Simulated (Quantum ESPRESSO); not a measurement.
**MnAu4: which magnetic order is lowest**

Does MnAu4 prefer parallel or opposed moments, or none?

Main program and level: Quantum ESPRESSO 7.5; PBE; plane waves with GBRV 1.5 PBE potentials, no spin-orbit coupling.

### Step 1. The starting structure

Symmetry: I4/m, No. 87, tetragonal system. Conventional cell: a = 6.531 Å, b = 6.531 Å, c = 4.002 Å, α = 90.00°, β = 90.00°, γ = 90.00°. Mn has 12 Au at 2.86 to 2.93 Å nearest. Nearest to Au lie 9 Au at 2.85 to 2.98 Å and 3 Mn at 2.86 to 2.93 Å. Farther neighbours are not listed.

Structure file:

```cif
data_structure
_symmetry_space_group_name_H-M 'P 1'
_symmetry_Int_Tables_number 1
_cell_length_a 5.0327
_cell_length_b 5.0327
_cell_length_c 5.0327
_cell_angle_alpha 99.096
_cell_angle_beta 99.096
_cell_angle_gamma 133.142
_cell_volume 85.34
loop_
_atom_site_label
_atom_site_type_symbol
_atom_site_fract_x
_atom_site_fract_y
_atom_site_fract_z
_atom_site_occupancy
Mn1 Mn 0.00000 0.00000 0.00000 1
Au2 Au 0.60154 0.79539 0.39693 1
Au3 Au 0.79539 0.39846 0.19384 1
Au4 Au 0.20461 0.60154 0.80616 1
Au5 Au 0.39846 0.20461 0.60307 1
```

The cell comes from Materials Project 2023-11-01, a database of computed structures, and need not be the stable phase.

### Step 2. Run 1, typed as ferro +

The signs are those of the starting moments on the seeded atoms, the atoms that are given a moment.

The input, pw.in:

```
&CONTROL
  calculation = 'scf'
  prefix = 'pwscf'
  outdir = './tmp'
  pseudo_dir = './pseudo'
  disk_io = 'nowf'
/
&SYSTEM
  ibrav = 0
  celldm(1) = 8
  nat = 5
  ntyp = 2
  ecutwfc = 40
  ecutrho = 280
  nbnd = 41
  occupations = 'smearing'
  smearing = 'fd'
  degauss = 0.00367493
  nspin = 2
  starting_magnetization(1) = 0.2333
  starting_magnetization(2) = 0
/
&ELECTRONS
  conv_thr = 1d-08
  electron_maxstep = 150
  mixing_beta = 0.3
/
ATOMIC_SPECIES
Mn     54.9380 mn_pbe_v1.5.uspp.F.UPF
Au    196.9666 au_pbe_v1.uspp.F.UPF
CELL_PARAMETERS alat
  -0.7713098232084    0.7713098232084    0.4726816080395
   0.7713098232084   -0.7713098232084    0.4726816080395
   0.7713098232084    0.7713098232084   -0.4726816080395
ATOMIC_POSITIONS crystal
Mn      0.0000000000    0.0000000000    0.0000000000
Au      0.6015449600    0.7953882600    0.3969332300
Au      0.7953882600    0.3984550400    0.1938433000
Au      0.2046117400    0.6015449600    0.8061567000
Au      0.3984550400    0.2046117400    0.6030667700
K_POINTS automatic
10 10 10 0 0 0
```

On the command line:

```
$ OMP_NUM_THREADS=1 mpirun -n 4 pw.x -nk 4 -in pw.in > pw.out
```

What it wrote:

```text
Program PWSCF v.7.5 starts

     Message from routine setup:
     using ibrav=0 with symmetry is DISCOURAGED, use correct ibrav instead

     K-points division:     npool     =       4
     Subspace diagonalization in iterative solution of the eigenvalue problem:

     G-vector sticks info
     --------------------
     sticks:   dense  smooth     PW     G-vecs:    dense   smooth      PW
     Sum        1479     841    289                45561    19659    4013

     Using Slab Decomposition

     bravais-lattice index     =            0
     lattice parameter (alat)  =       8.0000  a.u.
     unit-cell volume          =     575.9123 (a.u.)^3
     number of atoms/cell      =            5
     number of atomic types    =            2
     number of electrons       =        59.00
     number of Kohn-Sham states=           41
     kinetic-energy cutoff     =      40.0000  Ry
     charge density cutoff     =     280.0000  Ry
     scf convergence threshold =      1.0E-08
     mixing beta               =       0.3000
     number of iterations used =            8  plain     mixing
     Exchange-correlation= SLA  PW   PBE  PBE
                           (   1   4   3   4   0   0   0)

     celldm(1)=   8.000000  celldm(2)=   0.000000  celldm(3)=   0.000000
     celldm(4)=   0.000000  celldm(5)=   0.000000  celldm(6)=   0.000000

     crystal axes: (cart. coord. in units of alat)
               a(1) = (  -0.771310   0.771310   0.472682 )
               a(2) = (   0.771310  -0.771310   0.472682 )
               a(3) = (   0.771310   0.771310  -0.472682 )

     reciprocal axes: (cart. coord. in units 2 pi/alat)
               b(1) = (  0.000000  0.648248  1.057794 )
               b(2) = (  0.648248  0.000000  1.057794 )
               b(3) = (  0.648248  0.648248  0.000000 )

     PseudoPot. # 1 for Mn read from file:
     mn_pbe_v1.5.uspp.F.UPF
     Pseudo is Ultrasoft + core correction, Zval = 15.0
     Generated by new atomic code, or converted to UPF format
     Using radial grid of  859 points,  6 beta functions with:
                l(1) =   0
                l(2) =   0
                l(3) =   1
                l(4) =   1
                l(5) =   2
                l(6) =   2
     Q(r) pseudized with  8 coefficients,  rinner =    0.950   0.950   0.950
                                                       0.950   0.950

     PseudoPot. # 2 for Au read from file:
     au_pbe_v1.uspp.F.UPF
     Pseudo is Ultrasoft + core correction, Zval = 11.0
     Generated by new atomic code, or converted to UPF format
     Using radial grid of  985 points,  7 beta functions with:
                l(1) =   0
                l(2) =   0
                l(3) =   1
                l(4) =   1
                l(5) =   2
                l(6) =   2
                l(7) =   3
     Q(r) pseudized with  6 coefficients,  rinner =    1.900   1.900   1.900
                                                       1.900   1.900   1.900
                                                       1.900

     atomic species   valence    mass     pseudopotential
     Mn               15.00    54.93800     Mn( 1.00)
     Au               11.00   196.96660     Au( 1.00)

     Starting magnetic structure
     atomic species   magnetization
     Mn              0.233
     Au              0.000

      8 Sym. Ops., with inversion, found

   Cartesian axes

     site n.     atom                  positions (alat units)
         1        Mn     tau(   1) = (   0.0000000   0.0000000   0.0000000  )
         2        Au     tau(   2) = (   0.4556717   0.1566453   0.4726816  )
         3        Au     tau(   3) = (  -0.1566453   0.4556717   0.4726816  )
         4        Au     tau(   4) = (   0.9279551   0.3156381   0.0000000  )
         5        Au     tau(   5) = (   0.3156381   0.6146646   0.0000000  )

     number of k points=   144  Fermi-Dirac smearing, width (Ry)=  0.0037

     Number of k-points >= 100: set verbosity='high' to print them.

     Dense  grid:    45561 G-vectors     FFT dimensions: (  54,  54,  54)

     Smooth grid:    19659 G-vectors     FFT dimensions: (  40,  40,  40)

     Check: negative core charge=   -0.000009
     Generating pointlists ...
     new r_m :   0.2784 (alat units)  2.2274 (a.u.) for type    1
     new r_m :   0.2776 (alat units)  2.2206 (a.u.) for type    2

     Initial potential from superposition of free atoms

     starting charge      58.4994, renormalised to      59.0000
     Starting wfcs are   49 randomized atomic wfcs

     Self-consistent Calculation

     iteration #  1     ecut=    40.00 Ry     beta= 0.30
     Davidson diagonalization with overlap
     ethr =  1.00E-02,  avg # of iterations =  3.4

     total energy              =    -670.50422832 Ry
     estimated scf accuracy    <       2.07540757 Ry

     total magnetization       =     3.32 Bohr mag/cell
     absolute magnetization    =     3.48 Bohr mag/cell

     iteration #  2     ecut=    40.00 Ry     beta= 0.30
     Davidson diagonalization with overlap
     ethr =  3.52E-03,  avg # of iterations =  2.0

     total energy              =    -670.41069518 Ry
     estimated scf accuracy    <       8.23695642 Ry

     total magnetization       =     1.79 Bohr mag/cell
     absolute magnetization    =     1.82 Bohr mag/cell

     iteration #  3     ecut=    40.00 Ry     beta= 0.30
     Davidson diagonalization with overlap
     ethr =  3.52E-03,  avg # of iterations =  2.0

     total energy              =    -671.17550075 Ry
     estimated scf accuracy    <       0.03995817 Ry

     total magnetization       =     3.88 Bohr mag/cell
     absolute magnetization    =     4.11 Bohr mag/cell

     [... further iterations left out ...]

     iteration # 12     ecut=    40.00 Ry     beta= 0.30
     Davidson diagonalization with overlap
     ethr =  1.33E-09,  avg # of iterations =  2.9

     negative rho (up, down):  0.000E+00 2.683E-04

     total energy              =    -671.19396934 Ry
     estimated scf accuracy    <       0.00000005 Ry

     total magnetization       =     4.16 Bohr mag/cell
     absolute magnetization    =     4.52 Bohr mag/cell

     iteration # 13     ecut=    40.00 Ry     beta= 0.30
     Davidson diagonalization with overlap
     ethr =  7.75E-11,  avg # of iterations =  4.4

     negative rho (up, down):  0.000E+00 2.685E-04

     total energy              =    -671.19396934 Ry
     estimated scf accuracy    <       0.00000007 Ry

     total magnetization       =     4.16 Bohr mag/cell
     absolute magnetization    =     4.52 Bohr mag/cell

     iteration # 14     ecut=    40.00 Ry     beta= 0.30
     Davidson diagonalization with overlap
     ethr =  7.75E-11,  avg # of iterations =  2.0

     negative rho (up, down):  0.000E+00 2.684E-04

     total energy              =    -671.19396936 Ry
     estimated scf accuracy    <       0.00000001 Ry

     total magnetization       =     4.16 Bohr mag/cell
     absolute magnetization    =     4.52 Bohr mag/cell

     iteration # 15     ecut=    40.00 Ry     beta= 0.30
     Davidson diagonalization with overlap
     ethr =  1.86E-11,  avg # of iterations =  1.6

     negative rho (up, down):  0.000E+00 2.683E-04

     Magnetic moment per site  (integrated on atomic sphere of radius R)
     atom   1 (R=0.278)  charge= 13.6726  magn=  4.0347
     atom   2 (R=0.278)  charge=  9.2827  magn=  0.0254
     atom   3 (R=0.278)  charge=  9.2827  magn=  0.0254
     atom   4 (R=0.278)  charge=  9.2827  magn=  0.0254
     atom   5 (R=0.278)  charge=  9.2827  magn=  0.0254

     End of self-consistent calculation

     Number of k-points >= 100: set verbosity='high' to print the bands.

     the Fermi energy is    15.0142 ev

!    total energy              =    -671.19396936 Ry
     estimated scf accuracy    <          6.1E-10 Ry
     smearing contrib. (-TS)   =      -0.00094334 Ry
     internal energy E=F+TS    =    -671.19302601 Ry

     The total energy is F=E-TS. E is the sum of the following terms:
     one-electron contribution =     -79.62928130 Ry
     hartree contribution      =     100.45812950 Ry
     xc contribution           =    -275.66509704 Ry
     ewald contribution        =    -416.35677718 Ry

     total magnetization       =     4.16 Bohr mag/cell
     absolute magnetization    =     4.52 Bohr mag/cell

     convergence has been achieved in  15 iterations

=------------------------------------------------------------------------------=
   JOB DONE.
=------------------------------------------------------------------------------=
```

Elapsed: 4 min, on 4 MPI ranks of Arm Neoverse V1, shared host; peak memory 1.1 GiB; 16 min of CPU time.

Spin moment in the atom's sphere by atom:

```tsv
atom	spin moment in the atom's sphere (μB)
Mn1	4.03
Au2	0.03
Au3	0.03
Au4	0.03
Au5	0.03
```

Read from the output:

* smearing term TS: 0.01283 eV
* magnetization: 4.158 μB
* absolute magnetization: 4.522 μB
* final state: ferromagnetic

Spin density in the ab plane of the conventional cell at fractional z = 0.000, with atoms of Mn and Au within 0.2 Å of it.

Ten even steps from '0' (0.0 e/Å³) to '9' (5.7 e/Å³), each cell a mean:
```
830000000000000016
100000000000000001
000000000000000000
000000000000000000
000000000000000000
000000000000000000
000000000000000000
000000000000000000
000000000000000000
000000000000000000
000000000000000000
000000000000000000
000000000000000000
000000000000000000
000000000000000000
000000000000000000
410000000000000003
940000000000000018
```
Columns run along a (6.5 Å), rows up along b (6.5 Å), edges of the conventional cell, whose origin can differ from the input's. Atoms in or near the plane, at fractional coordinates: Mn at (0.00, 0.00), Au at (0.80, 0.40), Au at (0.40, 0.20), Au at (0.60, 0.80), Au at (0.20, 0.60).

Valence density in the ab plane of the conventional cell at fractional z = 0.000, with atoms of Mn and Au within 0.2 Å of it. It is the smooth field of the valence electrons, not physical close to the nuclei.

Ten steps, logarithmic in the rise over the least value, from '_' (0 e/Å³) to '@' (16 e/Å³), each cell a mean:
```
@@%%--__________..::::::::..__::**@@
**==..__________::==++++==::....--**
::....________..--++****++--..__..::
__..........__..--**####**==..______
__..--====--....--++****++--..______
..--++****++--..::--++++==::..______
..==**##**++--......::::::....______
..==**##**++--..____......::::::..__
..--++**++==::..______..--==++==--..
....::----::..________::==******==::
..__..............__..::++**##**++::
________..::------::..::==******++::
________::==++**++--::..--++++++--..
______..::++**##**==::....::--::..__
..____..--++**##**++::______........
==::....::==++**++==..__________::--
%%**::....::====--::..________..==%%
@@%%==..__............________::**@@
```
Columns run along a (6.5 Å), rows up along b (6.5 Å), edges of the conventional cell, whose origin can differ from the input's. Atoms in or near the plane, at fractional coordinates: Mn at (0.00, 0.00), Au at (0.80, 0.40), Au at (0.40, 0.20), Au at (0.60, 0.80), Au at (0.20, 0.60).

(Part 1 of 2 ends here.)

[Logs and program files are shortened in this print: banners, set-up blocks, solver, clock and traceback lines can be left out without a mark of their own.]

[Logs are printed without paths, hosts, clocks, repeated set-up lines and the standing remarks that a program may print on its own settings, such as how far it seeks lower states.]

[Hosts, paths, dates, database ids (printed as entryN), source tags and the programs' standing remarks are cut or masked in the printed files.]

[Where a cell is said to come from a database of computed structures, the database is the Materials Project.]
